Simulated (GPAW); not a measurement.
# Near-edge structure at the Se K edge of HgSe (F-43m), part 2 of 3

How does the Se K edge of HgSe (F-43m) move when the bonds are compressed or stretched?

GPAW 26.7.0; X-ray absorption from dipole matrix elements to empty bands, plane-wave PAW LDA.

So far. Step 2 (The field without a hole): The mesh shows no gap, so the system is treated as a metal and the core electron is put at the Fermi level (neutral cell).

### Step 4. Spectrum with XCH, Se atom 2

The holes are 6.1 Å apart. In GPAW the data set carries the hole's charge, so charge=0 means a charged cell and charge=-1 a neutral one. The excited electron is kept in the cell, where it fills the lowest empty states and screens the hole. After the field has converged, empty bands are computed with the density fixed and the dipole matrix elements are summed.

The absorber has 4 Hg at 2.63 Å (tetrahedral, site symmetry -43m).

File xas.py:

```python
import numpy as np
from ase import Atoms
from ase.parallel import parprint, paropen
from gpaw import GPAW, PW, FermiDirac, Mixer, MixerDif, setup_paths
from gpaw.test import gen
setup_paths.insert(0, '.')
gen('Se', name='fch1s', xcname='LDA', corehole=(1, 0, 1), write_xml=True)
from gpaw.mpi import world
world.barrier()

atoms = Atoms('Hg4Se4',
    cell=[[0, -6.078, 0],
     [-6.078, 0, 0],
     [0, 0, -6.078]],
    scaled_positions=[[0, 0, 0],
     [0.5, 0, 0.5],
     [0, 0.5, 0.5],
     [0.5, 0.5, 0],
     [0.25, 0.25, 0.25],
     [0.75, 0.25, 0.75],
     [0.25, 0.75, 0.75],
     [0.75, 0.75, 0.25]],
    pbc=True)
atoms.calc = calc = GPAW(legacy_gpaw=True, mode=PW(430), xc='LDA', setups={4: 'fch1s'},
    kpts={'size': (3, 3, 3), 'gamma': True}, occupations=FermiDirac(0.1),
    charge=-1, mixer=Mixer(0.1, 5, 50), maxiter=150,
    convergence={'density': 0.0001}, txt='scf.txt')
energy = atoms.get_potential_energy() + calc.get_reference_energy()
ef = calc.get_fermi_level()
out = dict(energy=energy, fermi=ef, forces=atoms.get_forces().tolist())
parprint(f'all-electron energy {energy:.4f} eV, Fermi level {ef:.4f} eV')
ev = np.array([[calc.get_eigenvalues(k, s) for k in range(len(calc.get_ibz_k_points()))] for s in range(calc.get_number_of_spins())])
out['homo'], out['lumo'], out['counts'] = ev[ev < ef].max(), ev[ev > ef].min(), sorted(set((ev < ef).sum((0, 2)).tolist()))
out['filled'] = (ev[:, 0] < ef).sum(1).tolist()

from ase.units import Ha
from gpaw.xas import dipole_matrix_elements
nb = int(calc.get_number_of_electrons() / 2) + 136
top, nb = nb, nb + 8 + nb // 12
nscf = calc.fixed_density(kpts={'size': (3, 3, 3), 'gamma': True}, nbands=nb,
    convergence={'bands': top, 'eigenstates': 1e-5}, maxiter=60, txt='nscf.txt')
cell = atoms.cell.array
ops = [cell.T @ U.T @ np.linalg.inv(cell.T) for U in nscf.wfs.kd.symmetry.op_scc]
E = np.arange(-6, 34, 0.1)
fwhm = np.interp(E, [4, 25], [2.33, 3.5])
Y, X, zero, highest = 0, 0, 1e9, 1e9
for spin in range(nscf.get_number_of_spins()):
    wfs = nscf.wfs
    A = dipole_matrix_elements(wfs.setups[4])
    eps = np.zeros((wfs.kd.nibzkpts, nb))
    d = np.zeros((3, A.shape[1], wfs.kd.nibzkpts, nb), complex)
    for kpt in wfs.kpt_u:
        if kpt.s == spin and 4 in kpt.P_ani:
            eps[kpt.k] = kpt.eps_n * Ha
            d[:, :, kpt.k] = (kpt.weight * wfs.nspins / 2) ** 0.5 * np.inner(A, kpt.P_ani[4])
    world.sum(eps)
    world.sum(d)
    T = np.einsum('amkn,bmkn->abkn', d, d.conj()).real
    T = sum(np.einsum('ai,ijkn,bj->abkn', R, T, R) for R in ops) / len(ops)
    empty = eps > ef
    zero, highest = min(zero, eps[empty].min()), min(highest, eps[:, top - 1].min())
    lines = [(eps, T, empty)] if spin == 0 else lines + [(eps, T, empty)]
for eps, T, empty in lines:
    f = np.einsum('aakn->akn', T).reshape(3, -1)
    x = eps.ravel() - zero
    w = np.interp(x, E, fwhm) / 2.35482
    g = np.exp(-0.5 * ((E[:, None] - x) / w) ** 2) / (w * (2 * np.pi) ** 0.5)
    Y = Y + (f * empty.ravel()) @ g.T
    X = X + (f * ~empty.ravel()) @ g.T
out.update(E=E.round(2).tolist(), xas=Y.tolist(), xes=X.tolist(), zero=zero, valid=highest - zero, nk=len(eps), nb=nb)
for i in range(0, len(E), 10):
    parprint(f'{E[i]:7.2f}', *(f'{v:10.3e}' for v in Y[:, i]))
import json
with paropen('out.json', 'w') as f:
    json.dump(out, f)
```

On the command line:

```sh
> OMP_NUM_THREADS=1 mpirun -n 2 gpaw python xas.py
```

Numbers of over 12 decimals in the logs are rounded to 6 here.

The log of the run:

```text
Input parameters:
  charge: -1
  convergence: {density: 0.0001}
  kpts: {gamma: True,
         size: (3, 3, 3)}
  maxiter: 150
  mixer: {backend: pulay,
          beta: 0.1,
          method: separate,
          nmaxold: 5,
          weight: 50}
  mode: {ecut: 430.0,
         name: pw}
  occupations: {fixmagmom: False,
                name: fermi-dirac,
                width: 0.1}
  setups: {4: fch1s}

Initialize ...

[... PAW data sets ...]

Reference energy: -2382847.356328  # eV

Spin-paired calculation

[... convergence settings ...]
Symmetries present (total): 6
  [... symmetry matrices ...]

27 k-points: 3 x 3 x 3 Monkhorst-Pack grid
6 k-points in the irreducible part of the Brillouin zone
       k-points in crystal coordinates                weights
   0:     0.00000000    0.00000000    0.00000000          1/27
   1:     0.33333333    0.00000000   -0.33333333          6/27
   2:     0.33333333    0.00000000    0.00000000          6/27
   3:     0.33333333    0.33333333   -0.33333333          6/27
   4:     0.33333333    0.33333333    0.00000000          6/27
   5:     0.33333333    0.33333333    0.33333333          2/27

Wave functions: Plane wave expansion
  Cutoff energy: 430.000 eV
  Number of coefficients (min, max): 4548, 4558
  Pulay-stress correction: 0.000000 eV/Ang^3 (de/decut=0.000000)
  Using FFTW library
  Wavefunction extrapolation:
    Improved wavefunction reuse through dual PAW basis

Occupation numbers: Fermi-Dirac:
  width: 0.1000  # eV

Eigensolver
   Davidson(niter=2)

Densities:
  Coarse grid: 30*30*30 grid
  Fine grid: 60*60*60 grid
  Total Charge: 0.000000

Density mixing:
  Method: separate
  Backend: pulay
  Linear mixing parameter: 0.1
  old densities: 5
  Width of damping distribution: 1.1
  Damping of long wavelength oscillations: 50

[... Hamiltonian set-up ...]
Number of atoms: 8
Number of atomic orbitals: 64
Number of bands in calculation: 63
Number of valence electrons: 97
Bands to converge: occupied

... initialized

Initializing position-dependent things.

Density initialized from atomic densities
Creating initial wave functions:
  63 bands from LCAO basis set

                     Hg

            Hg
                Se
       Se    Hg
                   Hg
         Se

               Se

Atomic positions and initial magnetic moments

Positions:
   0 Hg     0.000000    0.000000    0.000000    ( 0.0000,  0.0000,  0.0000)
   1 Hg     0.000000   -3.039000   -3.039000    ( 0.0000,  0.0000,  0.0000)
   2 Hg    -3.039000    0.000000   -3.039000    ( 0.0000,  0.0000,  0.0000)
   3 Hg    -3.039000   -3.039000    0.000000    ( 0.0000,  0.0000,  0.0000)
   4 Se    -1.519500   -1.519500   -1.519500    ( 0.0000,  0.0000,  0.0000)
   5 Se    -1.519500   -4.558500   -4.558500    ( 0.0000,  0.0000,  0.0000)
   6 Se    -4.558500   -1.519500   -4.558500    ( 0.0000,  0.0000,  0.0000)
   7 Se    -4.558500   -4.558500   -1.519500    ( 0.0000,  0.0000,  0.0000)

Unit cell:
           periodic     x           y           z      points  spacing
  1. axis:    yes    0.000000   -6.078000    0.000000    30     0.2026
  2. axis:    yes   -6.078000    0.000000    0.000000    30     0.2026
  3. axis:    yes    0.000000    0.000000   -6.078000    30     0.2026

  Lengths:   6.078000   6.078000   6.078000
  Angles:   90.000000  90.000000  90.000000

Effective grid spacing dv^(1/3) = 0.2026

iter:   1   -38.416188
iter:   2   -36.671969   -1.17  -1.28
iter:   3   -34.896667   -1.31  -1.38
iter:   4   -34.917654   -2.56  -1.61
iter:   5   -34.981719   -2.14  -1.66
iter:   6   -34.973189   -3.12  -2.47
iter:   7   -34.952540c  -2.94  -2.55
iter:   8   -34.949382c  -4.11  -2.69
iter:   9   -34.949714c  -4.08  -2.95
iter:  10   -34.949339c  -5.15  -2.90
iter:  11   -34.949245c  -5.01  -3.30
iter:  12   -34.949268c  -5.41  -3.53
iter:  13   -34.949274c  -6.66  -3.77
iter:  14   -34.949272c  -7.42c -4.14c

Converged after 14 iterations.

Dipole moment: (0.140839, 0.140839, 0.140839) |e|*Ang

Energy contributions relative to reference atoms: (reference = -2382847.356328)

Kinetic:       +148.656173
Potential:     -128.446807
External:        +0.000000
XC:             -45.998164
Entropy (-ST):   -0.069092
Local:           -9.125928
SIC:             +0.000000
--------------------------
Free energy:    -34.983818
Extrapolated:   -34.949272

Showing only first 2 kpts
 Kpt  Band  Eigenvalues  Occupancy
  0    46      3.86695    2.00000
  0    47      3.86695    2.00000
  0    48      3.86695    2.00000
  0    49      6.77268    0.00000

  1    46      2.69109    2.00000
  1    47      3.51225    2.00000
  1    48      5.51456    0.16619
[...]
Fermi level: 5.27445

No gap
No difference between direct/indirect transitions

Forces in eV/Ang:
  0 Hg    0.58847    0.58847    0.58847
  1 Hg    0.58858   -0.58852   -0.58852
  2 Hg   -0.58852    0.58858   -0.58852
  3 Hg   -0.58852   -0.58852    0.58858
  4 Se   -0.00002   -0.00002   -0.00002
  5 Se   -0.00007    0.00004    0.00004
  6 Se    0.00004   -0.00007    0.00004
  7 Se    0.00004    0.00004   -0.00007
Scalar-relativistic atomic LDA calculation for Se (Selenium, Z=34)
Core hole in 1s state (1s occupation: 1.0)
600 radial gridpoints.
|------------------------------------------------|
|------------------------------------------------|
[... the atom generator's iteration count ...]

Energy contributions:
-------------------------
Kinetic:    +1992.176532
XC:           -74.936171
Potential:  -3877.301897
-------------------------
Total:      -1960.061536

state      eigenvalue         ekin         rmax
-----------------------------------------------
1s^1.0 :  -473.814066   594.491378        0.029
2s^2.0 :   -62.777713   119.273514        0.162
2p^6.0 :   -56.419235   117.661311        0.128
3s^2.0 :    -8.945456    28.579454        0.490
3p^6.0 :    -6.765340    26.386029        0.482
3d^10.0:    -2.900021    21.587394        0.429
4s^2.0 :    -1.105925     4.504829        1.414
4p^4.0 :    -0.649487     3.202895        1.619
-----------------------------------------------
(units: Bohr and Hartree)

Generating PAW setup
Kinetic energy of the core from tauc = 1992.701229521997
Cutoffs:
rc(s)=1.600
rc(p)=1.900
rc(d)=1.600
rc(vbar)=1.440
rc(comp)=1.600
rc(nct)=1.900

Kinetic energy of the core states: 1970.355293
Charge: 1.0
Core electrons: 27.0
Valence electrons: 6.0
Pseudo-core charge: 0.688517
Shape function alpha=3.906
Pseudo-electron charge 7.123653
state    eigenvalue         norm
--------------------------------
4s(2) :    -1.105925     1.147115
*s    :    -0.105925
4p(4) :    -0.649487     1.035227
*p    :     0.350513
*d    :     0.000000
--------------------------------

Diagonalizing with gridspacing h=0.050

state   all-electron     PAW
-------------------------------
4s:      -1.105925    -1.106630
4p:      -0.649487    -0.650084
*d:                   -0.134651
*f:                   -0.017877
-------------------------------
all-electron energy -2382882.3056 eV, Fermi level 5.2745 eV
[...]
31.00  8.797e-08  8.797e-08  8.797e-08
  32.00  8.064e-08  8.064e-08  8.064e-08
  33.00  8.165e-08  8.165e-08  8.165e-08
```

Elapsed: 76 s, on 2 MPI ranks of Arm Neoverse V2, shared host; peak memory 0.36 GiB; 2.5 min of CPU time.

The Se K spectrum, Se atom 2, excited-electron core hole (neutral cell) (energy from the lowest empty level; intensity scaled to a mean of 1 over the first 20 eV):

```csv
E (eV),intensity
-2.0,0.05
-1.5,0.14
-1.0,0.31
-0.5,0.58
0.0,0.91
0.5,1.21
1.0,1.39
1.5,1.38
2.0,1.26
2.5,1.14
3.0,1.11
3.5,1.20
4.0,1.33
4.5,1.47
5.0,1.57
5.5,1.57
6.0,1.47
6.5,1.28
7.0,1.07
7.5,0.89
8.0,0.76
8.5,0.66
9.0,0.58
9.5,0.53
10.0,0.52
10.5,0.56
11.0,0.65
11.5,0.78
12.0,0.93
12.5,1.07
13.0,1.18
13.5,1.22
14.0,1.19
14.5,1.10
15.0,0.99
15.5,0.89
16.0,0.82
16.5,0.79
17.0,0.78
17.5,0.76
18.0,0.74
18.5,0.72
19.0,0.72
19.5,0.75
20.0,0.82
20.5,0.91
21.0,1.01
21.5,1.08
22.0,1.11
22.5,1.10
23.0,1.06
23.5,1.02
24.0,0.98
24.5,0.97
25.0,0.97
25.5,0.98
26.0,1.00
26.5,1.03
27.0,1.07
27.5,1.12
28.0,1.18
28.5,1.23
29.0,1.25
29.5,1.23
30.0,1.18
30.5,1.10
31.0,1.02
31.5,0.96
32.0,0.93
```

Main maxima below 30 eV (height): 1.2 eV (1.41), 5.2 eV (1.58), 13.6 eV (1.22), 22.2 eV (1.11) and 29.0 eV (1.25). A K edge sees empty p states on the absorber.

The energy difference (zero at 12671 eV) isn't read as a photon energy: for so heavy an absorber the terms left out (the hole's spin, the functional's error) amount to tens of eV or more.

### Step 5. Reference energy of the supercell

The cell changes for the next run, so it gets a reference energy of its own.

The cell differs from the one that the last finished run ended in (a 6.078 → 6.138 Å, b 6.078 → 6.138 Å, c 6.078 → 6.138 Å).

File scf.py:

```python
import numpy as np
from ase import Atoms
from ase.parallel import parprint, paropen
from gpaw import GPAW, PW, FermiDirac, Mixer, MixerDif, setup_paths
from gpaw.test import gen
setup_paths.insert(0, '.')
gen('Se', name='nch1s', xcname='LDA', corehole=(1, 0, 0), write_xml=True)
from gpaw.mpi import world
world.barrier()

atoms = Atoms('Hg4Se4',
    cell=[[0, -6.13818213, 0],
     [-6.13818213, 0, 0],
     [0, 0, -6.13818213]],
    scaled_positions=[[0, 0, 0],
     [0.5, 0, 0.5],
     [0, 0.5, 0.5],
     [0.5, 0.5, 0],
     [0.25, 0.25, 0.25],
     [0.75, 0.25, 0.75],
     [0.25, 0.75, 0.75],
     [0.75, 0.75, 0.25]],
    pbc=True)
atoms.calc = calc = GPAW(legacy_gpaw=True, mode=PW(430), xc='LDA', setups={4: 'nch1s'},
    kpts={'size': (3, 3, 3), 'gamma': True}, occupations=FermiDirac(0.1),
    charge=0, mixer=Mixer(0.1, 5, 50), maxiter=150,
    convergence={'density': 0.0001}, txt='scf.txt')
energy = atoms.get_potential_energy() + calc.get_reference_energy()
ef = calc.get_fermi_level()
out = dict(energy=energy, fermi=ef, forces=atoms.get_forces().tolist())
parprint(f'all-electron energy {energy:.4f} eV, Fermi level {ef:.4f} eV')
ev = np.array([[calc.get_eigenvalues(k, s) for k in range(len(calc.get_ibz_k_points()))] for s in range(calc.get_number_of_spins())])
out['homo'], out['lumo'], out['counts'] = ev[ev < ef].max(), ev[ev > ef].min(), sorted(set((ev < ef).sum((0, 2)).tolist()))
out['filled'] = (ev[:, 0] < ef).sum(1).tolist()
import json
with paropen('out.json', 'w') as f:
    json.dump(out, f)
```

On the command line:

```sh
> OMP_NUM_THREADS=1 mpirun -n 2 gpaw python scf.py
```

The log of the run:

```text
Input parameters:
  convergence: {density: 0.0001}
  kpts: {gamma: True,
         size: (3, 3, 3)}
  maxiter: 150
  mixer: {backend: pulay,
          beta: 0.1,
          method: separate,
          nmaxold: 5,
          weight: 50}
  mode: {ecut: 430.0,
         name: pw}
  occupations: {fixmagmom: False,
                name: fermi-dirac,
                width: 0.1}
  setups: {4: nch1s}

Initialize ...

[...]
4s(2) :    -0.642093     1.095786
*s    :     0.357907
4p(4) :    -0.244602     1.027373
*p    :     0.755398
*d    :     0.000000
--------------------------------

Diagonalizing with gridspacing h=0.050

state   all-electron     PAW
-------------------------------
4s:      -0.642093    -0.642657
4p:      -0.244602    -0.244988
*d:                    0.040490
*f:                    0.073581
-------------------------------
all-electron energy -2395553.5758 eV, Fermi level 3.8691 eV
[key lines of the parts left out:]
Converged after 19 iterations.
Dipole moment: (-0.000032, -0.000032, -0.000032) |e|*Ang
Free energy:    -25.045974
Fermi level: 3.86914
```

It took 23 s on 2 MPI ranks; peak memory 0.25 GiB; 45 s of CPU time.

Reference energy: -2395553.576 eV with the cores included.

### Step 6. Spectrum with XCH, Se atom 2

Shorter bonds are expected to push antibonding states and scattering resonances up, and longer ones down; the cell is scaled to test that.

Changed against the first core-hole run: volume scale from 1 to 1.03.

Changes to xas.py since step 4:

```diff
@@ -11,5 +11,5 @@
 atoms = Atoms('Hg4Se4',
-    cell=[[0, -6.078, 0],
-     [-6.078, 0, 0],
-     [0, 0, -6.078]],
+    cell=[[0, -6.13818213, 0],
+     [-6.13818213, 0, 0],
+     [0, 0, -6.13818213]],
     scaled_positions=[[0, 0, 0],
@@ -37,3 +37,3 @@
 from gpaw.xas import dipole_matrix_elements
-nb = int(calc.get_number_of_electrons() / 2) + 136
+nb = int(calc.get_number_of_electrons() / 2) + 140
 top, nb = nb, nb + 8 + nb // 12
```

On the command line:

```sh
> OMP_NUM_THREADS=1 mpirun -n 2 gpaw python xas.py
```

The log of the run:

```text
Input parameters:
  charge: -1
  convergence: {density: 0.0001}
  kpts: {gamma: True,
         size: (3, 3, 3)}
  maxiter: 150
  mixer: {backend: pulay,
          beta: 0.1,
          method: separate,
          nmaxold: 5,
          weight: 50}
  mode: {ecut: 430.0,
         name: pw}
  occupations: {fixmagmom: False,
                name: fermi-dirac,
                width: 0.1}
  setups: {4: fch1s}

Initialize ...

[...]
*p    :     0.350513
*d    :     0.000000
--------------------------------

Diagonalizing with gridspacing h=0.050

state   all-electron     PAW
-------------------------------
4s:      -1.105925    -1.106630
4p:      -0.649487    -0.650084
*d:                   -0.134651
*f:                   -0.017877
-------------------------------
all-electron energy -2382882.3870 eV, Fermi level 4.8853 eV
[...]
32.00  8.117e-08  8.117e-08  8.117e-08
  33.00  8.314e-08  8.314e-08  8.314e-08
[key lines of the parts left out:]
Converged after 15 iterations.
Dipole moment: (0.140469, 0.140469, 0.140469) |e|*Ang
Free energy:    -35.066845
Fermi level: 4.88527
```

Wall time 81 s (2 MPI ranks); peak memory 0.36 GiB.

```csv
E (eV),first run,this run
-2.0,0.05,0.05
-1.0,0.31,0.31
0.0,0.91,0.92
1.0,1.39,1.40
2.0,1.26,1.23
3.0,1.11,1.08
4.0,1.33,1.33
5.0,1.57,1.57
6.0,1.47,1.46
7.0,1.07,1.07
8.0,0.76,0.75
9.0,0.58,0.56
10.0,0.52,0.51
11.0,0.65,0.68
12.0,0.93,0.97
13.0,1.18,1.20
14.0,1.19,1.17
15.0,0.99,0.96
16.0,0.82,0.82
17.0,0.78,0.78
18.0,0.74,0.75
19.0,0.72,0.75
20.0,0.82,0.87
21.0,1.01,1.05
22.0,1.11,1.11
23.0,1.06,1.04
24.0,0.98,0.97
25.0,0.97,0.98
26.0,1.00,1.02
27.0,1.07,1.12
28.0,1.18,1.24
29.0,1.25,1.25
30.0,1.18,1.12
31.0,1.02,0.98
32.0,0.93,0.94
```

The scaled spectrum changes by 2 % r.m.s. The highest intensity below 24 eV stays at 5.2 eV.

The photon energy of the zero moves by -0.12 eV.

### Step 7. Reference energy of the supercell

The cell changes for the next run, so it gets a reference energy of its own.

The cell differs from the one that the last finished run ended in (a 6.138 → 6.197 Å, b 6.138 → 6.197 Å, c 6.138 → 6.197 Å).

Changes to scf.py since step 5:

```diff
@@ -11,5 +11,5 @@
 atoms = Atoms('Hg4Se4',
-    cell=[[0, -6.13818213, 0],
-     [-6.13818213, 0, 0],
-     [0, 0, -6.13818213]],
+    cell=[[0, -6.19720673, 0],
+     [-6.19720673, 0, 0],
+     [0, 0, -6.19720673]],
     scaled_positions=[[0, 0, 0],
```

On the command line:

```sh
> OMP_NUM_THREADS=1 mpirun -n 2 gpaw python scf.py
```

The log of the run:

```text
Input parameters:
  convergence: {density: 0.0001}
  kpts: {gamma: True,
         size: (3, 3, 3)}
  maxiter: 150
  mixer: {backend: pulay,
          beta: 0.1,
          method: separate,
          nmaxold: 5,
          weight: 50}
  mode: {ecut: 430.0,
         name: pw}
  occupations: {fixmagmom: False,
                name: fermi-dirac,
                width: 0.1}
  setups: {4: nch1s}

Initialize ...

[...]
4s(2) :    -0.642093     1.095786
*s    :     0.357907
4p(4) :    -0.244602     1.027373
*p    :     0.755398
*d    :     0.000000
--------------------------------

Diagonalizing with gridspacing h=0.050

state   all-electron     PAW
-------------------------------
4s:      -0.642093    -0.642657
4p:      -0.244602    -0.244988
*d:                    0.040490
*f:                    0.073581
-------------------------------
all-electron energy -2395553.4804 eV, Fermi level 3.5348 eV
[key lines of the parts left out:]
Converged after 19 iterations.
Dipole moment: (-0.000032, -0.000032, -0.000032) |e|*Ang
Free energy:    -24.950932
Fermi level: 3.53481
```

Run time: 23 s. Hardware: 2 MPI ranks; peak memory 0.25 GiB.

Reference energy: -2395553.480 eV with the cores included.

(Part 2 of 3 ends here.)

[Banner, clock and machine lines of the logs are left out without a mark of their own.]

[Logs are printed without paths, hosts, clocks, repeated set-up lines and the standing remarks that a program may print on its own settings, such as how far it seeks lower states.]

[Hosts, paths, dates, database ids (printed as entryN), source tags and the programs' standing remarks are cut or masked in the printed files.]

[Lists of maxima count a maximum above −3 eV only where it reaches 4 % of the highest in the window and stands out from its surroundings by 2 % of it (1.5 % where it reaches 55 %); shoulders and weaker maxima are passed over, and of the rest the first, up to two pre-edge ones and the few strongest are named.]
